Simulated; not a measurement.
# The substitutional impurity Cu_Zr in ZrO2 (P2_1/c) at charge −1

One charge state (−1) of a substitutional impurity in ZrO2 (P2_1/c), run in a cell of 96 host atoms with 1 Zr taken out and 1 Cu put in.

Main program and level: unnamed code; plane-wave PAW DFT, r2SCAN and PBEsol; relaxation and single points of a defect supercell at fixed charge in a uniform background.

**1. Starting point**

The cell holds 96 atoms: 31 Zr, 64 O and 1 Cu. Its edges and angles: a = 10.304 Å, b = 10.454 Å, c = 10.658 Å, α = 90.0°, β = 99.4°, γ = 90.0°. It derives from ZrO2 (space group P2_1/c). Nearest the centre at fractional (0.638, 0.521, 0.605): Cu88 at 0.00 Å, O90 at 2.05 Å, O24 at 2.07 Å, O68 at 2.15 Å, O77 at 2.16 Å, O91 at 2.17 Å, O93 at 2.26 Å, O58 at 2.27 Å. The cell carries charge −1.

The host's dielectric constants go in as inputs: principal values (4.99, 5.46, 5.48) for the electrons alone, principal values (17.55, 22.75, 24.92) with the ions, computed on the host (DFPT, PBEsol, on the r2SCAN cell), and a cell off the functional's own equilibrium shifts the ionic part.

The cell's shortest repeat is 10.3 Å.

**2. Relaxation, r2SCAN**

Each atom starts 0.05 Å or so off its site in a random direction. Forces are taken at one point at (¼, ¼, ¼). The cell holds 1 electron more than the neutral one, with a uniform background that keeps it neutral on the whole.

File qm1.relax/input.yaml:

```yaml
crystal:
  lattice:
    - [10.30448712, 0.0, 0.00352834]
    - [0.0, 10.45403705, 0.0]
    - [-1.74354127, 0.0, 10.51483505]
  atoms:
    - { symbol: Zr, position: [0.36192815, 0.47894413, 0.39512011] }
    - { symbol: Zr, position: [0.36192815, 0.27105587, 0.14512011] }
[... 7 atom lines left out ...]
    - { symbol: O, position: [0.22480158, 0.37131398, 0.48895345] }
    - { symbol: O, position: [0.4653976, 0.33315554, 0.32798761] }
[... 1 atom line left out ...]
    - { symbol: Zr, position: [0.36192815, 0.47894413, 0.89512011] }
    - { symbol: Zr, position: [0.36192815, 0.27105587, 0.64512011] }
[... 8 atom lines left out ...]
    - { symbol: O, position: [0.4653976, 0.33315554, 0.82798761] }
    - { symbol: O, position: [0.4653976, 0.41684446, 0.57798761] }
[... 4 atom lines left out ...]
    - { symbol: O, position: [0.0346024, 0.58315554, 0.42201239] }
[... 3 atom lines left out ...]
    - { symbol: O, position: [0.27519842, 0.62131398, 0.26104655] }
[... 1 atom line left out ...]
    - { symbol: O, position: [0.4653976, 0.83315554, 0.32798761] }
[... 2 atom lines left out ...]
    - { symbol: Zr, position: [0.36192815, 0.77105587, 0.64512011] }
[... 2 atom lines left out ...]
    - { symbol: O, position: [0.0346024, 0.58315554, 0.92201239] }
    - { symbol: O, position: [0.0346024, 0.66684446, 0.67201239] }
    - { symbol: O, position: [0.27519842, 0.62868602, 0.51104655] }
[... 1 atom line left out ...]
    - { symbol: O, position: [0.27519842, 0.62131398, 0.76104655] }
[... 1 atom line left out ...]
    - { symbol: O, position: [0.4653976, 0.83315554, 0.82798761] }
    - { symbol: O, position: [0.4653976, 0.91684446, 0.57798761] }
    - { symbol: Zr, position: [0.86192815, 0.47894413, 0.39512011] }
[... 1 atom line left out ...]
    - { symbol: Zr, position: [0.63807185, 0.22894413, 0.35487989] }
[... 4 atom lines left out ...]
    - { symbol: O, position: [0.72480158, 0.37868602, 0.23895345] }
[... 1 atom line left out ...]
    - { symbol: O, position: [0.72480158, 0.37131398, 0.48895345] }
[... 2 atom lines left out ...]
    - { symbol: Zr, position: [0.86192815, 0.47894413, 0.89512011] }
    - { symbol: Zr, position: [0.86192815, 0.27105587, 0.64512011] }
    - { symbol: Zr, position: [0.63807185, 0.22894413, 0.85487989] }
[... 2 atom lines left out ...]
    - { symbol: O, position: [0.5346024, 0.16684446, 0.67201239] }
    - { symbol: O, position: [0.77519842, 0.12868602, 0.51104655] }
    - { symbol: O, position: [0.72480158, 0.37868602, 0.73895345] }
    - { symbol: O, position: [0.77519842, 0.12131398, 0.76104655] }
    - { symbol: O, position: [0.72480158, 0.37131398, 0.98895345] }
    - { symbol: O, position: [0.9653976, 0.33315554, 0.82798761] }
    - { symbol: O, position: [0.9653976, 0.41684446, 0.57798761] }
[... 2 atom lines left out ...]
    - { symbol: Zr, position: [0.63807185, 0.72894413, 0.35487989] }
[... 1 atom line left out ...]
    - { symbol: O, position: [0.5346024, 0.58315554, 0.42201239] }
    - { symbol: O, position: [0.5346024, 0.66684446, 0.17201239] }
    - { symbol: O, position: [0.77519842, 0.62868602, 0.01104655] }
[... 1 atom line left out ...]
    - { symbol: O, position: [0.77519842, 0.62131398, 0.26104655] }
    - { symbol: O, position: [0.72480158, 0.87131398, 0.48895345] }
[... 3 atom lines left out ...]
    - { symbol: Zr, position: [0.86192815, 0.77105587, 0.64512011] }
    - { symbol: Zr, position: [0.63807185, 0.72894413, 0.85487989] }
    - { symbol: Cu, position: [0.63807185, 0.52105587, 0.60487989] }
    - { symbol: O, position: [0.5346024, 0.58315554, 0.92201239] }
    - { symbol: O, position: [0.5346024, 0.66684446, 0.67201239] }
    - { symbol: O, position: [0.77519842, 0.62868602, 0.51104655] }
    - { symbol: O, position: [0.72480158, 0.87868602, 0.73895345] }
    - { symbol: O, position: [0.77519842, 0.62131398, 0.76104655] }
[... 2 atom lines left out ...]
    - { symbol: O, position: [0.9653976, 0.91684446, 0.57798761] }
  host:
    repeats: [2, 2, 2]
    atoms:
      - { symbol: Zr, position: [0.7238563, 0.95788826, 0.79024022] }
      - { symbol: Zr, position: [0.7238563, 0.54211174, 0.29024022] }
      # ... 10 more atoms of the perfect host
total_charge: -1
basis:
  ecutwfc: 500
  xc_grid: 2
hamiltonian:
  xc: r2scan
  pseudopotentials: { kind: paw, paw: { folder: soft_1 } }
kpoints:
  mp_grid: { grid: [1, 1, 1], shift: [0.25, 0.25, 0.25] }
scf:
  occupations: { method: fixed }
  max_iter: 60
output:
  forces: true
  charged_corrections:
    epsilon: [[5.41, 0.0, 0.17], [0.0, 5.46, 0.0], [0.17, 0.0, 5.06]]
    static_epsilon: [[24.57, 0.0, 1.56], [0.0, 22.75, 0.0], [1.56, 0.0, 17.9]]
    defect_position: [0.638072, 0.521056, 0.60488]
relax:
  f_tol: 0.02
  max_steps: 80
  random_displacement: { amplitude: 0.05, seed: 8533 }
checkpoint:
  write: "../qm1.relax.run"
  compress: false
  write_wavefunctions: true
  write_every: 100000
```

Launch:

```
$ dft run input.yaml --threads 5 --pin off --max-ram 37683MiB --backend cuda --events-out ev --progress --plain --runs-dir out
```

Numbers of over 12 decimals in the logs are rounded to 6 here.

Output:

```text
[... repeated set-up lines and file paths are left out, and long positions are rounded to six places ...]
Engine: dft, x86_64-unknown-linux-gnu
Pseudopotentials: kind: paw
Pseudopotential: Zr, paw, valence charge 12, recommended cutoff 500 eV (meta_gga), soft_1/Zr.paw
Pseudopotential: O, paw, valence charge 6, recommended cutoff 500 eV (meta_gga), soft_1/O.paw
Pseudopotential: Cu, paw, valence charge 19, recommended cutoff 500 eV (meta_gga), soft_1/Cu.paw
Functional definition: r2SCAN
  parameter k0 = 0.174
  parameter k1 = 0.065
  parameter a1 = 4.9479
  exchange = r2scan_x(k0 = k0, k1 = k1, a1 = a1)
  correlation = r2scan_c
device memory: the entry about to start is reckoned to put 6.4 GiB on a device that reports 54.2 GiB free
GPU FFT provider: cuFFT
GPU libraries: cuBLAS 13.8.2, cuFFT 12.4.0, cuSOLVER 12.3.4
Crystal: 96 atoms, lattice volume = 1132.759 Å³
Basis set: ecut = 500 eV, 28759 PW (Γ), exchange–correlation on 160×160×160 points (8 copies of the dense FFT grid, shifted against one another)
Bands: 484, of which v1, the nominal top of the filled ones, is band 388 counted from 1 (387 counted from 0)
Symmetry: 1 space group operations
k-points: 1
Non-local potential: Zr, projectors of the file, l = 0: 3, l = 1: 2, l = 2: 2, l = 3: 1
Non-local potential: O, projectors of the file, l = 0: 2, l = 1: 2, l = 2: 1
Non-local potential: Cu, projectors of the file, l = 0: 3, l = 1: 2, l = 2: 3, l = 3: 1
PAW form: soft (Blöchl's): semilocal exchange-correlation on the pseudo side does not see the compensation charge
PAW frozen core: Zr, regenerated for the run's functional (the file was generated under x = pbe(κ = 0.804, μ = 0.219515), c = pbe(β = 0.066725))
PAW frozen core: O, regenerated for the run's functional (the file was generated under x = pbe(κ = 0.804, μ = 0.219515), c = pbe(β = 0.066725))
PAW frozen core: Cu, regenerated for the run's functional (the file was generated under x = pbe(κ = 0.804, μ = 0.219515), c = pbe(β = 0.066725))
PAW one-centre angular grid: Zr, 590 points (default); XC on 160 Gauss nodes
PAW one-centre angular grid: O, 302 points (default); XC on 160 Gauss nodes
PAW one-centre angular grid: Cu, 590 points (default); XC on 160 Gauss nodes
Initial density: superposition of atomic densities (chi_scale 0.1, normalization cell, long waves kept (reshape's long-wave potential 0.15 eV rms))
Initial wavefunctions: pseudopotential atomic-orbital guess
GPU buffer pool allocated for 512000 grid points (all kernels)
GPU transforms: local potential: pruned to the plane-wave sphere, on 75×80×80; band sums: pruned to the plane-wave sphere, on 80×80×80
Functional: x = r2scan, c = r2scan; τ floored in thin density (d = 2e-4 eV/Å³)
SCF iter   1: F=—  HF=-173232.140419 eV  |F-HF|=—  |Δ(HF+E_count)|=         —  Δρ=7.12e-2  dr2=5.83e1  dr2_τ=8.59e0  ethr=3.10e-3  ⟨swp⟩=5.0  Hψ=1337  notcnv=0  defer=93
preconditioner: auto → Resta (q_TF=auto, 2.562 Å⁻¹)  ε∞=5.3  [insulator: Δε(μ)=0.179 eV  Ē_g=12.158 eV  n_scr=316 (ndim 8)  ℏωp=25.2 eV  f_vac=0.000  ε∞_Penn≈5.3]
SCF iter   2: F=—  HF=-173235.772361 eV  |F-HF|=—  |Δ(HF+E_count)|=    3.63e0  Δρ=6.30e-2  dr2=3.33e1  dr2_τ=1.82e0  ethr=3.10e-3  ⟨swp⟩=3.0  Hψ=1102  notcnv=0  defer=92
SCF iter   3: F=—  HF=-173238.700842 eV  |F-HF|=—  |Δ(HF+E_count)|=    2.93e0  Δρ=6.14e-2  dr2=3.35e1  dr2_τ=1.12e0  ethr=3.10e-3  ⟨swp⟩=4.0  Hψ=925  notcnv=0  defer=90
SCF iter   4: F=—  HF=-173235.651047 eV  |F-HF|=—  |Δ(HF+E_count)|=    3.05e0  Δρ=2.39e-2  dr2=6.12e0  dr2_τ=3.09e-1  ethr=3.10e-3  ⟨swp⟩=5.0  Hψ=913  notcnv=0  defer=90
SCF iter   5: F=—  HF=-173235.091747 eV  |F-HF|=—  |Δ(HF+E_count)|=   5.59e-1  Δρ=2.13e-2  dr2=2.98e0  dr2_τ=2.03e-1  ethr=7.88e-4  ⟨swp⟩=3.0  Hψ=908  notcnv=0  defer=94
SCF iter   6: F=—  HF=-173235.133492 eV  |F-HF|=—  |Δ(HF+E_count)|=   4.17e-2  Δρ=1.47e-2  dr2=1.41e0  dr2_τ=1.16e-1  ethr=3.84e-4  ⟨swp⟩=3.0  Hψ=909  notcnv=0  defer=94
SCF iter   7: F=—  HF=-173235.011371 eV  |F-HF|=—  |Δ(HF+E_count)|=   1.22e-1  Δρ=1.05e-2  dr2=6.99e-1  dr2_τ=3.02e-2  ethr=1.81e-4  ⟨swp⟩=2.0  Hψ=782  notcnv=0  defer=94
SCF iter   8: F=—  HF=-173234.984771 eV  |F-HF|=—  |Δ(HF+E_count)|=   2.66e-2  Δρ=1.37e-2  dr2=1.68e0  dr2_τ=7.78e-2  ethr=9.00e-5  ⟨swp⟩=2.0  Hψ=523  notcnv=0  defer=94
SCF iter   9: F=—  HF=-173234.923721 eV  |F-HF|=—  |Δ(HF+E_count)|=   6.10e-2  Δρ=8.75e-3  dr2=5.28e-1  dr2_τ=3.16e-2  ethr=9.00e-5  ⟨swp⟩=2.0  Hψ=593  notcnv=0  defer=91
SCF iter  10: F=—  HF=-173234.901879 eV  |F-HF|=—  |Δ(HF+E_count)|=   2.18e-2  Δρ=5.64e-3  dr2=2.48e-1  dr2_τ=4.93e-3  ethr=6.81e-5  ⟨swp⟩=2.0  Hψ=397  notcnv=0  defer=89
SCF iter  11: F=—  HF=-173234.940592 eV  |F-HF|=—  |Δ(HF+E_count)|=   3.87e-2  Δρ=1.48e-2  dr2=1.48e0  dr2_τ=5.74e-2  ethr=3.20e-5  ⟨swp⟩=2.0  Hψ=396  notcnv=0  defer=89  recentre
SCF iter  12: F=—  HF=-173234.912859 eV  |F-HF|=—  |Δ(HF+E_count)|=   2.77e-2  Δρ=6.80e-3  dr2=2.93e-1  dr2_τ=1.03e-2  ethr=3.20e-5  ⟨swp⟩=2.0  Hψ=396  notcnv=0  defer=89
SCF iter  13: F=—  HF=-173234.950131 eV  |F-HF|=—  |Δ(HF+E_count)|=   3.73e-2  Δρ=1.00e-2  dr2=6.50e-1  dr2_τ=2.05e-2  ethr=3.20e-5  ⟨swp⟩=2.0  Hψ=397  notcnv=0  defer=89
SCF iter  14: F=—  HF=-173234.925360 eV  |F-HF|=—  |Δ(HF+E_count)|=   2.48e-2  Δρ=9.05e-3  dr2=5.89e-1  dr2_τ=1.99e-2  ethr=3.20e-5  ⟨swp⟩=2.0  Hψ=519  notcnv=0  defer=89
SCF iter  15: F=—  HF=-173234.905693 eV  |F-HF|=—  |Δ(HF+E_count)|=   1.97e-2  Δρ=6.49e-3  dr2=2.98e-1  dr2_τ=9.66e-3  ethr=3.20e-5  ⟨swp⟩=2.0  Hψ=397  notcnv=0  defer=89
SCF iter  16: F=—  HF=-173234.911615 eV  |F-HF|=—  |Δ(HF+E_count)|=   5.92e-3  Δρ=1.07e-2  dr2=8.19e-1  dr2_τ=2.80e-2  ethr=3.20e-5  ⟨swp⟩=2.0  Hψ=396  notcnv=0  defer=89  recentre
SCF iter  17: F=—  HF=-173234.907554 eV  |F-HF|=—  |Δ(HF+E_count)|=   4.06e-3  Δρ=5.85e-3  dr2=2.41e-1  dr2_τ=6.10e-3  ethr=3.20e-5  ⟨swp⟩=1.0  Hψ=395  notcnv=0  defer=89
SCF iter  18: F=—  HF=-173234.906169 eV  |F-HF|=—  |Δ(HF+E_count)|=   1.38e-3  Δρ=3.59e-3  dr2=9.07e-2  dr2_τ=2.43e-3  ethr=3.11e-5  ⟨swp⟩=1.0  Hψ=395  notcnv=0  defer=89
SCF iter  19: F=—  HF=-173234.908366 eV  |F-HF|=—  |Δ(HF+E_count)|=   2.20e-3  Δρ=5.74e-3  dr2=2.30e-1  dr2_τ=8.17e-3  ethr=1.17e-5  ⟨swp⟩=2.0  Hψ=396  notcnv=0  defer=89  recentre
SCF iter  20: F=—  HF=-173234.908253 eV  |F-HF|=—  |Δ(HF+E_count)|=   1.12e-4  Δρ=1.37e-3  dr2=1.27e-2  dr2_τ=2.42e-4  ethr=1.17e-5  ⟨swp⟩=1.0  Hψ=395  notcnv=0  defer=89
SCF iter  21: F=—  HF=-173234.909760 eV  |F-HF|=—  |Δ(HF+E_count)|=   1.51e-3  Δρ=1.12e-3  dr2=9.14e-3  dr2_τ=3.63e-4  ethr=1.64e-6  ⟨swp⟩=1.0  Hψ=395  notcnv=0  defer=89
[...]
relax step   8: F+E_penalty+E_count = -173237.71646112 eV  Δ(F+E_penalty+E_count) = -4.386e-2 eV  max|allowed force component| = 1.307e-1 eV/Å  Δτ_max = 0.0801 Å  (13 SCF iters, accepted)
relax step   9: F+E_penalty+E_count = -173237.73969195 eV  Δ(F+E_penalty+E_count) = -2.323e-2 eV  max|allowed force component| = 3.207e-1 eV/Å  Δτ_max = 0.0978 Å  (10 SCF iters, dr2 threshold 1.28e-6 eV, accepted)
relax step  10: F+E_penalty+E_count = -173237.75880511 eV  Δ(F+E_penalty+E_count) = -1.911e-2 eV  max|allowed force component| = 2.995e-1 eV/Å  Δτ_max = 0.0456 Å  (6 SCF iters, dr2 threshold 2.47e-5 eV, accepted)
relax step  11: F+E_penalty+E_count = -173237.79021388 eV  Δ(F+E_penalty+E_count) = -3.141e-2 eV  max|allowed force component| = 1.671e-1 eV/Å  Δτ_max = 0.0583 Å  (7 SCF iters, dr2 threshold 7.83e-5 eV, accepted)
relax step  12: F+E_penalty+E_count = -173237.80183059 eV  Δ(F+E_penalty+E_count) = -1.162e-2 eV  max|allowed force component| = 1.025e-1 eV/Å  Δτ_max = 0.0376 Å  (7 SCF iters, dr2 threshold 8.69e-6 eV, accepted)
relax step  13: F+E_penalty+E_count = -173237.80540706 eV  Δ(F+E_penalty+E_count) = -3.576e-3 eV  max|allowed force component| = 4.284e-2 eV/Å  Δτ_max = 0.0259 Å  (7 SCF iters, dr2 threshold 3.27e-6 eV, accepted)
relax step  14: F+E_penalty+E_count = -173237.80612306 eV  Δ(F+E_penalty+E_count) = -7.160e-4 eV  max|allowed force component| = 2.194e-2 eV/Å  Δτ_max = 0.0097 Å  (8 SCF iters, accepted)
SCF iter   1: F=—  HF=-173237.804201 eV  |F-HF|=—  |Δ(HF+E_count)|=         —  Δρ=2.18e-4  dr2=2.22e-4  dr2_τ=4.18e-3  ethr=2.70e-7  ⟨swp⟩=4.0  Hψ=1054  notcnv=0  defer=94
SCF iter   2: F=—  HF=-173237.804778 eV  |F-HF|=—  |Δ(HF+E_count)|=   5.77e-4  Δρ=1.20e-4  dr2=7.60e-5  dr2_τ=7.12e-6  ethr=2.86e-8  ⟨swp⟩=2.0  Hψ=906  notcnv=0  defer=92
SCF iter   3: F=—  HF=-173237.806286 eV  |F-HF|=—  |Δ(HF+E_count)|=   1.51e-3  Δρ=1.11e-4  dr2=8.70e-5  dr2_τ=2.75e-6  ethr=9.80e-9  ⟨swp⟩=2.0  Hψ=780  notcnv=0  defer=92
SCF iter   4: F=—  HF=-173237.806279 eV  |F-HF|=—  |Δ(HF+E_count)|=   6.78e-6  Δρ=4.11e-5  dr2=1.30e-5  dr2_τ=7.65e-7  ethr=9.80e-9  ⟨swp⟩=2.0  Hψ=780  notcnv=0  defer=92
SCF iter   5: F=—  HF=-173237.806279 eV  |F-HF|=—  |Δ(HF+E_count)|=   5.65e-7  Δρ=1.01e-5  dr2=7.38e-7  dr2_τ=1.00e-7  ethr=1.68e-9  ⟨swp⟩=2.0  Hψ=780  notcnv=0  defer=92
SCF iter   6: F=—  HF=-173237.806279 eV  |F-HF|=—  |Δ(HF+E_count)|=   2.73e-7  Δρ=4.74e-6  dr2=1.44e-7  dr2_τ=1.47e-8  ethr=9.51e-11  ⟨swp⟩=2.0  Hψ=622  notcnv=0  defer=92
SCF iter   7: F=-173237.806279 eV  HF=-173237.806279 eV  |F-HF|=8.64e-9  |Δ(HF+E_count)|=   6.73e-8  Δρ=1.52e-6  dr2=2.02e-8  dr2_τ=2.81e-9  ethr=1.29e-11  ⟨swp⟩=4.0  Hψ=1460  notcnv=0
SCF 15 converged in 7 iterations: F = -173237.806279 eV  dr2 = 2.02e-8
relax step  15: F+E_penalty+E_count = -173237.80627920 eV  Δ(F+E_penalty+E_count) = -1.561e-4 eV  max|allowed force component| = 7.497e-3 eV/Å  Δτ_max = 0.0037 Å  (7 SCF iters, accepted)
NSCF: frozen V_eff on 1 k-points
the band table was solved once a step of the walk had ended and its energy, with any forces and stress, was formed, with the checks that follow a solve (2455 applications of the Hamiltonian). They found nothing against the state; [...]
iter 1 solved again at ethr=2.73e-12 eV; its pass at ethr=3.10e-3 eV (dr2=2.12e-8 eV) is discarded
SCF iter   1: F=—  HF=-173237.806279 eV  |F-HF|=—  |Δ(HF+E_count)|=         —  Δρ=1.52e-6  dr2=2.02e-8  dr2_τ=2.81e-9  ethr=2.73e-12  ⟨swp⟩=2.0  Hψ=1732  notcnv=0
SCF iter   2: F=-173237.806279 eV  HF=-173237.806279 eV  |F-HF|=9.60e-10  |Δ(HF+E_count)|=  7.57e-10  Δρ=7.52e-7  dr2=4.96e-9  dr2_τ=8.34e-10  ethr=2.60e-12  ⟨swp⟩=4.0  Hψ=1269  notcnv=0
SCF 16 converged in 2 iterations: F = -173237.806279 eV  dr2 = 4.96e-9
NSCF: frozen V_eff on 1 k-points
the band table was solved once a step of the walk had ended and its energy, with any forces and stress, was formed, with the checks that follow a solve (1778 applications of the Hamiltonian). They found nothing against the state; [...]
SCF converged after 2 iterations
Free energy (F): -173237.806279 eV
Harris-Foulkes:  -173237.806279 eV  (|F-HF|=9.60e-10)
Internal energy: -173237.806279 eV  (E = F + TS)
E sigma→0 (E₀):  -173237.806279 eV
Fermi energy:    10.343706 eV
--- Per-component energies (eV) ---
  E_band       = -4108.861049
  E_kinetic    = 20990.988834
  E_local      = -45760.096561  (includes V_loc(G=0)·N_el)
  E_nonlocal   = 6415.153591
  E_hartree    = 16518.023075
  E_xc         = -9305.945308
  E_vxc        = -13011.974126  (∫ρ·V_xc dr)
  E_paw        = -104757.964381  (= ΣΔE_a)
  E_vpaw       = -6574.997422  (= ΣTr[D̂ρ^β])
  E_aug_tail   = 0.017416  (compensation charges beyond the density's cutoff)
  E_vtau       = 795.999221  (kinetic-family band-sum trace: ∫τ·v_τ [+ j·A + Jᵃ·Aᵃ] dr)
  E_ewald      = -57330.530611
  E_core_change = -7.452335  (= ΣΔE_core)
  E_smearing   = -0.000000  (= −TS)
  E_closure    = -0.000000  (closes the sum)
  E_deformation_potential = -19.907842  (in the stress; not in F)
  Σ components = -173237.806279   (vs F -173237.806279, Δ=0.00e0)
--- Forces (eV/Å), atoms counted from 1 ---
  atom   1  Zr    -0.00055947    -0.00551249     0.00050305
  atom   2  Zr     0.00149097     0.00086888    -0.00063984
  [... 21 atoms left out ...]
  atom  24  O      0.00019682    -0.00092716     0.00021869
  [... 33 atoms left out ...]
  atom  58  O     -0.00040836    -0.00103384    -0.00140795
  [... 9 atoms left out ...]
  atom  68  O     -0.00267018     0.00233627    -0.00133433
  [... 8 atoms left out ...]
  atom  77  O      0.00117698     0.00077935    -0.00332056
  [... 9 atoms left out ...]
  atom  87  Zr    -0.00030107     0.00262678     0.00348675
  atom  88  Cu    -0.00156645    -0.00754132     0.00195864
  [... 1 atom left out ...]
  atom  90  O     -0.00240720     0.00366608     0.00253294
  atom  91  O     -0.00221919     0.00304989    -0.00020381
  [... 1 atom left out ...]
  atom  93  O      0.00224960     0.00121007    -0.00135369
  [... 3 atoms left out ...]
  max |Σ_I F_I| component: 7.37e-4 eV/Å
--- Charged-cell corrections in eV (Makov–Payne, q = -1.000 e, ε = [[24.570, 0.000, 1.560], [0.000, 22.750, 0.000], [1.560, 0.000, 17.900]]) ---
  F (periodic)     = -173237.806279  (uncorrected; the corrections below are reported, never added to it)
  E_corr1          = +0.090423  (monopole, q²α_M/2ε̄L, of the cell on which ε is isotropic)
  F Makov-Payne    = -173237.715856  (F + E_corr1; no measured alignment; for a localised charge, not one spread in a band: unchecked)
  no potential alignment in this run, which stands beside a crystal: run the host's input off dft write-host-input, and read the two finished runs by dft place-levels (neither reads a slab, a wire or a sheet, whose cell leaves a vacuum)
--- Band table (eV) ---
  k-point 0: bands = ["-106.1155", "-62.3422", "-62.3064", "-61.0623", [... 476 left out ...] "17.3670", "17.3985", "17.4350", "17.5040"]
--- Relaxed structure (15 steps of the walk, 14 accepted, 0 SCFs on fresh bases) ---
  F+E_penalty+E_count = -173237.80627920 eV   max|allowed force component| = 7.497e-3 eV/Å
  atoms:
    - { symbol: Zr, position: [0.359999, 0.476541, 0.395299] }
    - { symbol: Zr, position: [0.361801, 0.271364, 0.144241] }
    [... 21 atoms left out ...]
    - { symbol: O, position: [0.468196, 0.417584, 0.576442] }
    [... 33 atoms left out ...]
    - { symbol: O, position: [0.736272, 0.356180, 0.476533] }
    [... 9 atoms left out ...]
    - { symbol: O, position: [0.722588, 0.397685, 0.721992] }
    [... 8 atoms left out ...]
    - { symbol: O, position: [0.535708, 0.578588, 0.430206] }
    [... 9 atoms left out ...]
    - { symbol: Zr, position: [0.635390, 0.727486, 0.852686] }
    - { symbol: Cu, position: [0.625152, 0.505661, 0.579034] }
    [... 1 atom left out ...]
    - { symbol: O, position: [0.536946, 0.675524, 0.677187] }
    - { symbol: O, position: [0.766037, 0.613914, 0.522195] }
    [... 1 atom left out ...]
    - { symbol: O, position: [0.791597, 0.642036, 0.781112] }
    [... 3 atoms left out ...]
```

The job ended after 35 s (1 × NVIDIA H100 80GB HBM3 with 5 threads of AMD EPYC 7R13 (Zen 3), shared host; peak memory 2.2 GiB).

(Continued in part 2 of 2.)

[Logs are printed without paths, hosts, clocks, repeated set-up lines and the standing remarks that a program may print on its own settings, such as how far it seeks lower states.]

[Hosts, paths, dates, database ids (printed as entryN), source tags and the programs' standing remarks are cut or masked in the printed files.]

[A defect's name tells the site on which it was built; relaxed atoms can leave that site.]

[For some hosts the program warned that the k-mesh of the response run may be too coarse for force constants and the static dielectric constant; such warnings are not shown here.]
